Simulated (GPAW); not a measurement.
# Near-edge structure at the Ga K edge of Ga (P2_1/m), part 3 of 3

What does one-electron theory with a core hole give for the Ga K edge of Ga (P2_1/m)?

GPAW 26.7.0; X-ray absorption from dipole matrix elements to empty bands, plane-wave PAW LDA.

So far. Step 6 (Spectrum with FCH, Ga atom 1): Against the first run the r.m.s. difference is 2 %. The highest intensity below 24 eV goes from 2.8 eV (1.31) to 3.0 eV (1.31). Step 7 (Spectrum with HCH, Ga atom 1): The scaled spectrum changes by 9 % r.m.s. Another feature, at 10.8 eV (1.35), becomes the highest below 24 eV; the one at 2.8 eV (1.31) is now at 3.6 eV (1.15).

This is not the structure that Ga takes at ambient pressure and room temperature (space group No. 64); it is a model or a phase of other conditions.

### 8. Reference energy of the supercell

Level of this step: plane-wave PAW DFT, LDA, self-consistent field (GPAW).

The cell and mesh change for the next run, so it gets a reference energy of its own.

Input file scf.py:

```python
import numpy as np
from ase import Atoms
from ase.parallel import parprint, paropen
from gpaw import GPAW, PW, FermiDirac, Mixer, MixerDif, setup_paths
from gpaw.test import gen
setup_paths.insert(0, '.')
gen('Ga', name='nch1s', xcname='LDA', corehole=(1, 0, 0), write_xml=True)
from gpaw.mpi import world
world.barrier()

atoms = Atoms('Ga6',
    cell=[[2.77842208, 3.28160879, 0],
     [1.3434311, -3.28160879, -3.99027318],
     [-1.43499099, 3.28160879, -3.99027318]],
    scaled_positions=[[0.08300857, 0.28142087, 0.9484123],
     [0.4163419, 0.94808754, 0.28174563],
     [0.74967524, 0.6147542, 0.61507897],
     [0.5836581, 0.05191246, 0.71825437],
     [0.91699143, 0.71857913, 0.0515877],
     [0.25032476, 0.3852458, 0.38492103]],
    pbc=True)
atoms.calc = calc = GPAW(legacy_gpaw=True, mode=PW(430), xc='LDA', setups={0: 'nch1s'},
    kpts={'size': (4, 3, 3), 'gamma': True}, occupations=FermiDirac(0.1),
    charge=0, mixer=Mixer(0.1, 5, 50), maxiter=150,
    convergence={'density': 0.0001}, txt='scf.txt')
energy = atoms.get_potential_energy() + calc.get_reference_energy()
ef = calc.get_fermi_level()
out = dict(energy=energy, fermi=ef, forces=atoms.get_forces().tolist())
parprint(f'all-electron energy {energy:.4f} eV, Fermi level {ef:.4f} eV')
ev = np.array([[calc.get_eigenvalues(k, s) for k in range(len(calc.get_ibz_k_points()))] for s in range(calc.get_number_of_spins())])
out['homo'], out['lumo'], out['counts'] = ev[ev < ef].max(), ev[ev > ef].min(), sorted(set((ev < ef).sum((0, 2)).tolist()))
out['filled'] = (ev[:, 0] < ef).sum(1).tolist()
import json
with paropen('out.json', 'w') as f:
    json.dump(out, f)
```

Command:

```console
$ OMP_NUM_THREADS=1 mpirun -n 4 gpaw python scf.py
```

Numbers of over 12 decimals in the logs are rounded to 6 here.

Log:

```text
Input parameters:
  convergence: {density: 0.0001}
  kpts: {gamma: True,
         size: (4, 3, 3)}
  maxiter: 150
  mixer: {backend: pulay,
          beta: 0.1,
          method: separate,
          nmaxold: 5,
          weight: 50}
  mode: {ecut: 430.0,
         name: pw}
  occupations: {fixmagmom: False,
                name: fermi-dirac,
                width: 0.1}
  setups: {0: nch1s}

Initialize ...

[...]
4s(2) :    -0.336865     1.140380
*s    :     0.663135
4p(1) :    -0.100461     1.012264
*p    :     0.899539
*d    :     0.000000
--------------------------------

Diagonalizing with gridspacing h=0.050

state   all-electron     PAW
-------------------------------
4s:      -0.336865    -0.337024
4p:      -0.100461    -0.100552
*d:                    0.030615
*f:                    0.065359
-------------------------------
all-electron energy -316869.6094 eV, Fermi level 6.1202 eV
[key lines of the parts left out:]
Converged after 10 iterations.
Dipole moment: (0.000000, -0.000000, 0.000000) |e|*Ang
Free energy:    -21.311768
Fermi level: 6.12019
```

Wall time 4.8 s (4 MPI ranks of Arm Neoverse V2, shared host); peak memory 0.19 GiB.

### 9. Spectrum with XCH, Ga atom 1

A smaller cell brings the holes closer; here they are 4.3 Å apart.

Changed against the first core-hole run: supercell atoms from 12 to 6; the field's mesh follows (3×3×3 to 4×3×3).

Input file xas.py:

```python
import numpy as np
from ase import Atoms
from ase.parallel import parprint, paropen
from gpaw import GPAW, PW, FermiDirac, Mixer, MixerDif, setup_paths
from gpaw.test import gen
setup_paths.insert(0, '.')
gen('Ga', name='fch1s', xcname='LDA', corehole=(1, 0, 1), write_xml=True)
from gpaw.mpi import world
world.barrier()

atoms = Atoms('Ga6',
    cell=[[2.77842208, 3.28160879, 0],
     [1.3434311, -3.28160879, -3.99027318],
     [-1.43499099, 3.28160879, -3.99027318]],
    scaled_positions=[[0.08300857, 0.28142087, 0.9484123],
     [0.4163419, 0.94808754, 0.28174563],
     [0.74967524, 0.6147542, 0.61507897],
     [0.5836581, 0.05191246, 0.71825437],
     [0.91699143, 0.71857913, 0.0515877],
     [0.25032476, 0.3852458, 0.38492103]],
    pbc=True)
atoms.calc = calc = GPAW(legacy_gpaw=True, mode=PW(430), xc='LDA', setups={0: 'fch1s'},
    kpts={'size': (4, 3, 3), 'gamma': True}, occupations=FermiDirac(0.1),
    charge=-1, mixer=Mixer(0.1, 5, 50), maxiter=150,
    convergence={'density': 0.0001}, txt='scf.txt')
energy = atoms.get_potential_energy() + calc.get_reference_energy()
ef = calc.get_fermi_level()
out = dict(energy=energy, fermi=ef, forces=atoms.get_forces().tolist())
parprint(f'all-electron energy {energy:.4f} eV, Fermi level {ef:.4f} eV')
ev = np.array([[calc.get_eigenvalues(k, s) for k in range(len(calc.get_ibz_k_points()))] for s in range(calc.get_number_of_spins())])
out['homo'], out['lumo'], out['counts'] = ev[ev < ef].max(), ev[ev > ef].min(), sorted(set((ev < ef).sum((0, 2)).tolist()))
out['filled'] = (ev[:, 0] < ef).sum(1).tolist()

from ase.units import Ha
from gpaw.xas import dipole_matrix_elements
nb = int(calc.get_number_of_electrons() / 2) + 68
top, nb = nb, nb + 8 + nb // 12
nscf = calc.fixed_density(kpts={'size': (5, 4, 4), 'gamma': True}, nbands=nb,
    convergence={'bands': top, 'eigenstates': 1e-5}, maxiter=60, txt='nscf.txt')
cell = atoms.cell.array
ops = [cell.T @ U.T @ np.linalg.inv(cell.T) for U in nscf.wfs.kd.symmetry.op_scc]
E = np.arange(-6, 34, 0.1)
fwhm = np.interp(E, [4, 25], [1.82, 3.5])
Y, X, zero, highest = 0, 0, 1e9, 1e9
for spin in range(nscf.get_number_of_spins()):
    wfs = nscf.wfs
    A = dipole_matrix_elements(wfs.setups[0])
    eps = np.zeros((wfs.kd.nibzkpts, nb))
    d = np.zeros((3, A.shape[1], wfs.kd.nibzkpts, nb), complex)
    for kpt in wfs.kpt_u:
        if kpt.s == spin and 0 in kpt.P_ani:
            eps[kpt.k] = kpt.eps_n * Ha
            d[:, :, kpt.k] = (kpt.weight * wfs.nspins / 2) ** 0.5 * np.inner(A, kpt.P_ani[0])
    world.sum(eps)
    world.sum(d)
    T = np.einsum('amkn,bmkn->abkn', d, d.conj()).real
    T = sum(np.einsum('ai,ijkn,bj->abkn', R, T, R) for R in ops) / len(ops)
    empty = eps > ef
    zero, highest = min(zero, eps[empty].min()), min(highest, eps[:, top - 1].min())
    lines = [(eps, T, empty)] if spin == 0 else lines + [(eps, T, empty)]
for eps, T, empty in lines:
    f = np.einsum('aakn->akn', T).reshape(3, -1)
    x = eps.ravel() - zero
    w = np.interp(x, E, fwhm) / 2.35482
    g = np.exp(-0.5 * ((E[:, None] - x) / w) ** 2) / (w * (2 * np.pi) ** 0.5)
    Y = Y + (f * empty.ravel()) @ g.T
    X = X + (f * ~empty.ravel()) @ g.T
out.update(E=E.round(2).tolist(), xas=Y.tolist(), xes=X.tolist(), zero=zero, valid=highest - zero, nk=len(eps), nb=nb)
for i in range(0, len(E), 10):
    parprint(f'{E[i]:7.2f}', *(f'{v:10.3e}' for v in Y[:, i]))
import json
with paropen('out.json', 'w') as f:
    json.dump(out, f)
```

Command:

```console
$ OMP_NUM_THREADS=1 mpirun -n 4 gpaw python xas.py
```

Log:

```text
Input parameters:
  charge: -1
  convergence: {density: 0.0001}
  kpts: {gamma: True,
         size: (4, 3, 3)}
  maxiter: 150
  mixer: {backend: pulay,
          beta: 0.1,
          method: separate,
          nmaxold: 5,
          weight: 50}
  mode: {ecut: 430.0,
         name: pw}
  occupations: {fixmagmom: False,
                name: fermi-dirac,
                width: 0.1}
  setups: {0: fch1s}

Initialize ...

[...]
*p    :     0.576803
*d    :     0.000000
--------------------------------

Diagonalizing with gridspacing h=0.050

state   all-electron     PAW
-------------------------------
4s:      -0.729245    -0.729478
4p:      -0.423197    -0.423398
*d:                   -0.111370
*f:                   -0.021469
-------------------------------
all-electron energy -306489.2141 eV, Fermi level 6.2419 eV
[...]
32.00  1.277e-07  1.127e-07  1.052e-07
  33.00  1.547e-07  1.165e-07  1.248e-07
[key lines of the parts left out:]
Converged after 15 iterations.
Dipole moment: (-0.493945, -0.019491, -0.409872) |e|*Ang
Free energy:    -30.491158
Fermi level: 6.24192
```

Wall time 32 s (4 MPI ranks); peak memory 0.26 GiB.

These settings depart from the first run's and aren't meant as converged.

The scaled spectrum changes by 7 % r.m.s. Another feature, at 9.6 eV (1.32), becomes the highest below 24 eV; the one at 2.8 eV (1.31) is now at 1.8 eV (1.29).

```csv
E (eV),first run,this run
-2.0,0.01,0.00
-0.5,0.26,0.28
1.0,0.98,1.13
2.5,1.29,1.20
4.0,1.22,1.19
5.5,1.19,1.28
7.0,1.27,1.19
8.5,1.19,1.22
10.0,1.28,1.30
11.5,1.10,1.02
13.0,0.68,0.68
14.5,0.61,0.62
16.0,0.76,0.75
17.5,0.77,0.78
19.0,0.77,0.75
20.5,0.73,0.73
22.0,0.68,0.71
23.5,0.64,0.65
25.0,0.62,0.62
26.5,0.62,0.60
28.0,0.60,0.56
```

### 10. With and without the hole

Both curves are counted from their own zero, so only the shift of weight within the empty states shows.

```csv
E (eV),no hole,XCH
-2.0,0.00,0.01
-1.0,0.07,0.10
0.0,0.34,0.50
1.0,0.61,0.98
2.0,0.84,1.22
3.0,1.09,1.31
4.0,1.10,1.22
5.0,1.01,1.18
6.0,1.06,1.21
7.0,1.18,1.27
8.0,1.20,1.21
9.0,1.23,1.21
10.0,1.39,1.28
11.0,1.44,1.21
12.0,1.29,0.96
13.0,0.97,0.68
14.0,0.70,0.58
15.0,0.69,0.66
16.0,0.82,0.76
17.0,0.92,0.77
18.0,0.92,0.77
19.0,0.85,0.77
20.0,0.77,0.75
21.0,0.76,0.71
22.0,0.78,0.68
23.0,0.76,0.65
24.0,0.71,0.63
25.0,0.68,0.62
26.0,0.68,0.62
27.0,0.66,0.61
28.0,0.62,0.60
```

With each curve scaled to its own mean, the area from −2 to 6 eV with the hole is 7.1 against 5.6, and the centre of weight from −1 to 20 eV moves by -0.9 eV: the hole pulls the absorber's empty states down.

### 11. Outcome

```yaml
absorber_and_edge: Ga K, atom 1 of the ground-state input (counted from 1)
surroundings: 6 Ga at 2.71 to 2.81 Å, 2 Ga at 2.84 Å and 2 Ga at 3.28 Å (10-fold, site symmetry m)
highest_intensity_below_24_ev: 2.8 eV above the zero, height 1.31
```

In words: The Ga K edge of atom 1, with 6 Ga at 2.71 to 2.81 Å, 2 Ga at 2.84 Å and 2 Ga at 3.28 Å (10-fold, site symmetry m), has its highest intensity of the first 24 eV at 2.8 eV above the zero, 1.3 times the mean level of the first 20 eV (Gaussian full width 1.82 eV up to 4 eV, rising linearly to 3.5 eV at 25 eV). With each curve scaled to its own mean, the area from −2 to 6 eV with the hole is 7.1 against 5.6, and the centre of weight from −1 to 20 eV moves by -0.9 eV: the hole pulls the absorber's empty states down. Changing the core hole to FCH alters the shape by 2 % r.m.s., so the result is insensitive to this choice. Changing the core hole from full to half alters the shape by 9 % r.m.s., a modest effect on the whole, though the highest intensity moves to 10.8 eV. A cell with holes 4.3 Å apart changes the curve by 7 % r.m.s. (6 % after the best shift). At the Ga K edge of atom 1 polarisation matters most near 2.2 eV, where the curves differ by 0.4 on this scale. The script folds with a Gaussian, whereas the core hole's own line is a Lorentzian, so the onset is too steep and the first peak too high. The mesh is coarse (0.30 Å⁻¹ between points), so small maxima may be mesh ripples. Lifetime broadening is put in by hand, and intensities beyond about 20 eV depend on it and on the partial waves; weight that the partial waves miss at high energy is lost. The structure is a computed Materials Project entry and may be a hypothetical form.

[Banner, clock and machine lines of the logs are left out without a mark of their own.]

[Logs are printed without paths, hosts, clocks, repeated set-up lines and the standing remarks that a program may print on its own settings, such as how far it seeks lower states.]

[Hosts, paths, dates, database ids (printed as entryN), source tags and the programs' standing remarks are cut or masked in the printed files.]

[Lists of maxima count a maximum above −3 eV only where it reaches 4 % of the highest in the window and stands out from its surroundings by 2 % of it (1.5 % where it reaches 55 %); shoulders and weaker maxima are passed over, and of the rest the first, up to two pre-edge ones and the few strongest are named.]
